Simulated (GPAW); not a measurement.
# Cost against accuracy in the optics of TePb, part 2 of 2

Settings are changed, step by step, from a base run on TePb.

GPAW 26.7.0; DFT, LDA, plane-wave PAW (GPAW data sets), scalar-relativistic, RPA, optical limit.

So far, electronic dielectric constant ε∞, mean over x, y and z (by symmetry where fewer were run): step 3 (dielectric function, RPA) 29.2.

## 7. Scissors of 1.6 eV

The input, df.py:

```python
from gpaw.response.df import DielectricFunction

df = DielectricFunction('full.gpw', frequencies={'type': 'nonlinear', 'domega0': 0.03, 'omega2': 8},
                        ecut=50,
                        eta=0.15,
                        nbands=60,
                        eshift=1.6,
                        txt='df.txt')
for direction in ['x']:
    df.get_dielectric_function(xc='RPA', direction=direction, filename=f'df_{direction}.csv')
```

Run with:

```
> OMP_NUM_THREADS=1 python df.py
```

Numbers of over 12 decimals in the logs are rounded to 6 here.

Log:

```text
Using integrator: PointIntegrator
NonLinearFrequencyDescriptor(from 0.000 to 58.991 eV, 486 points)
Nonperiodic BCs:  [False False False]
Using integrator: PointIntegrator
NonLinearFrequencyDescriptor(from 0.000 to 58.991 eV, 486 points)
Nonperiodic BCs:  [False False False]

Calculating chi0 body with:
    Ground state adapter containing:
    Number of spins: 1
    Number of kpoints: 729
    Number of irreducible kpoints: 35
    Number of completely occupied states: 10
    Number of partially occupied states: 10

    Linear response parametrization:
    q_c: [0.0, 0.0, 0.0]
[...]
Calculating chi0 optical extensions with:
    Ground state adapter containing:
    Number of spins: 1
    Number of kpoints: 729
    Number of irreducible kpoints: 35
    Number of completely occupied states: 10
    Number of partially occupied states: 10

    Linear response parametrization:
    Number of frequency points: 486
    Planewave cutoff: 50.0
    Number of bands: 60
    Number of planewaves: 59
    Broadening (eta): 0.15
Integrating chi0 head and wings.

Symmetries of q_c:
    Direct symmetries (Uq -> q): 48
    Indirect symmetries (TUq -> q): 0
In total 48 allowed symmetries.

35 groups of equivalent kpoints. 95.198903% reduction.

Integral kind: spectral function wings
```

Elapsed: 15 s, on 1 thread of Arm Neoverse V1, shared host; peak memory 0.31 GiB.

This step gave:

- electronic dielectric constant ε∞, mean over x, y and z (by symmetry where fewer were run): 16.95
- main peak of Im epsilon, first axis: 3.420 eV

The runs together. Im ε against photon energy; read off at these points:

| photon energy (eV) | base run | scissors of 1.6 eV |
| --- | --- | --- |
| 0.00 | 0 | 0 |
| 0.50 | 1.56 | 0.188 |
| 1.00 | 6.77 | 0.431 |
| 1.50 | 31.4 | 0.837 |
| 1.80 | 69.0 | 1.28 |
| 2.00 | 52.8 | 1.76 |
| 2.50 | 27.2 | 5.45 |
| 3.00 | 10.8 | 25.3 |
| 3.43 | 7.25 | 70.3 |
| 3.50 | 6.97 | 64.7 |
| 4.00 | 3.70 | 35.2 |
| 4.50 | 2.76 | 12.0 |
| 5.00 | 1.82 | 7.69 |
| 5.50 | 2.11 | 4.03 |
| 6.00 | 2.88 | 3.10 |
| 6.50 | 2.98 | 2.03 |
| 7.00 | 3.82 | 2.15 |
| 7.50 | 3.03 | 2.85 |
| 8.00 | 2.19 | 3.22 |
| 8.50 | 1.55 | 3.79 |
| 9.00 | 1.57 | 3.33 |
| 9.50 | 1.05 | 2.18 |
| 10.00 | 1.34 | 1.61 |
| 10.50 | 0.984 | 1.68 |
| 11.00 | 1.04 | 1.16 |
| 11.50 | 0.763 | 1.47 |
| 12.00 | 0.708 | 1.12 |
| 12.50 | 0.575 | 1.19 |
| 13.00 | 0.467 | 0.795 |
| 13.50 | 0.563 | 0.720 |

ε∞ goes from 29.2 to 17.0, at about the same cost with the bands' step included (this step alone took 15 s, against 16 s).

The Im ε (base run) has its highest peak at 1.80 eV. 

## 8. Scissors of 2 eV

Changes to df.py since step 7:

```diff
@@ -6,3 +6,3 @@
                         nbands=60,
-                        eshift=1.6,
+                        eshift=2.0,
                         txt='df.txt')
```

Run with:

```
> OMP_NUM_THREADS=1 python df.py
```

Log:

```text
Using integrator: PointIntegrator
NonLinearFrequencyDescriptor(from 0.000 to 58.991 eV, 486 points)
Nonperiodic BCs:  [False False False]
Using integrator: PointIntegrator
NonLinearFrequencyDescriptor(from 0.000 to 58.991 eV, 486 points)
Nonperiodic BCs:  [False False False]

Calculating chi0 body with:
    Ground state adapter containing:
    Number of spins: 1
    Number of kpoints: 729
    Number of irreducible kpoints: 35
    Number of completely occupied states: 10
    Number of partially occupied states: 10

    Linear response parametrization:
    q_c: [0.0, 0.0, 0.0]
[...]
Calculating chi0 optical extensions with:
    Ground state adapter containing:
    Number of spins: 1
    Number of kpoints: 729
    Number of irreducible kpoints: 35
    Number of completely occupied states: 10
    Number of partially occupied states: 10

    Linear response parametrization:
    Number of frequency points: 486
    Planewave cutoff: 50.0
    Number of bands: 60
    Number of planewaves: 59
    Broadening (eta): 0.15
Integrating chi0 head and wings.

Symmetries of q_c:
    Direct symmetries (Uq -> q): 48
    Indirect symmetries (TUq -> q): 0
In total 48 allowed symmetries.

35 groups of equivalent kpoints. 95.198903% reduction.

Integral kind: spectral function wings
```

Elapsed: 15 s, on 1 thread; peak memory 0.31 GiB.

Read-outs, printed or worked out from the files:

| Item | Value |
| --- | --- |
| electronic dielectric constant ε∞, mean over x, y and z (by symmetry where fewer were run) | 15.44 |
| main peak of Im epsilon, first axis | 3.821 eV |

The runs together. Table of Im ε by photon energy; read off at these points:

| photon energy (eV) | base run | scissors of 2 eV |
| --- | --- | --- |
| 0.00 | 0 | 0 |
| 0.50 | 1.56 | 0.135 |
| 1.00 | 6.77 | 0.300 |
| 1.50 | 31.4 | 0.545 |
| 1.80 | 69.0 | 0.776 |
| 2.00 | 52.8 | 0.997 |
| 2.50 | 27.2 | 2.16 |
| 3.00 | 10.8 | 7.25 |
| 3.50 | 6.97 | 32.1 |
| 3.81 | 4.40 | 69.9 |
| 4.00 | 3.70 | 53.8 |
| 4.50 | 2.76 | 27.8 |
| 5.00 | 1.82 | 11.2 |
| 5.50 | 2.11 | 7.23 |
| 6.00 | 2.88 | 3.89 |
| 6.50 | 2.98 | 2.90 |
| 7.00 | 3.82 | 1.92 |
| 7.50 | 3.03 | 2.20 |
| 8.00 | 2.19 | 2.98 |
| 8.50 | 1.55 | 3.07 |
| 9.00 | 1.57 | 3.92 |
| 9.50 | 1.05 | 3.12 |
| 10.00 | 1.34 | 2.26 |
| 10.50 | 0.984 | 1.61 |
| 11.00 | 1.04 | 1.63 |
| 11.50 | 0.763 | 1.10 |
| 12.00 | 0.708 | 1.39 |
| 12.50 | 0.575 | 1.03 |
| 13.00 | 0.467 | 1.08 |
| 13.50 | 0.563 | 0.800 |

ε∞ goes from 29.2 to 15.4, at about the same cost with the bands' step included (this step alone took 15 s, against 16 s).

The Im ε (base run) has its highest peak at 1.80 eV. 

## 9. The ladder

Times include the step that made the bands; memory is that of the last step alone.

Times are for 1 thread of Arm Neoverse V1, shared host. The series side by side:

| no. | run | electronic dielectric constant ε∞, mean over x, y and z (by symmetry where fewer were run) | time | memory (GiB) |
| --- | --- | --- | --- | --- |
| 1 | dielectric function, RPA | 29.16 | 2.5 min | 0.31 |
| 2 | scissors of 0.4 eV | 24.51 | 2.5 min | 0.31 |
| 3 | scissors of 0.8 eV | 21.27 | 2.5 min | 0.31 |
| 4 | scissors of 1.2 eV | 18.83 | 2.5 min | 0.31 |
| 5 | scissors of 1.6 eV | 16.95 | 2.5 min | 0.31 |
| 6 | scissors of 2 eV | 15.44 | 2.5 min | 0.31 |

## 10. Outcome

```json
{
  "electronic dielectric constant ε∞, mean over x, y and z (by symmetry where fewer were run) (RPA)": "29.2"
}
```

What this shows: ε∞ moves most in “scissors of 2 eV” (-47 %), “scissors of 1.6 eV” (-42 %) and “scissors of 1.2 eV” (-35 %). On the mesh the gap is 0.81 eV and the least direct gap 0.81 eV. Across the runs of step 9 the electronic dielectric constant ε∞, mean over x, y and z (by symmetry where fewer were run) runs from 15.4 (scissors of 2 eV) to 29.2 (dielectric function, RPA). Excitons and phonon-assisted transitions are missing; LDA gaps are as a rule too small, which pulls the onset down and ε∞ up, while the missing spin-orbit coupling works the other way with such heavy atoms. Spin-orbit coupling is left out although heavy atoms are present. In the base run the sum runs over mesh points 0.19 Å⁻¹ apart with no interpolation, so peaks are partly noise of the mesh; over so small a direct gap single mesh points weigh heavily, so ε∞, n and their changes from run to run can be far off.

[Machine, clock and banner lines and Python warnings are left out of the logs.]

[Logs are printed without paths, hosts, clocks, repeated set-up lines and the standing remarks that a program may print on its own settings, such as how far it seeks lower states.]

[Hosts, paths, dates, database ids (printed as entryN), source tags and the programs' standing remarks are cut or masked in the printed files.]
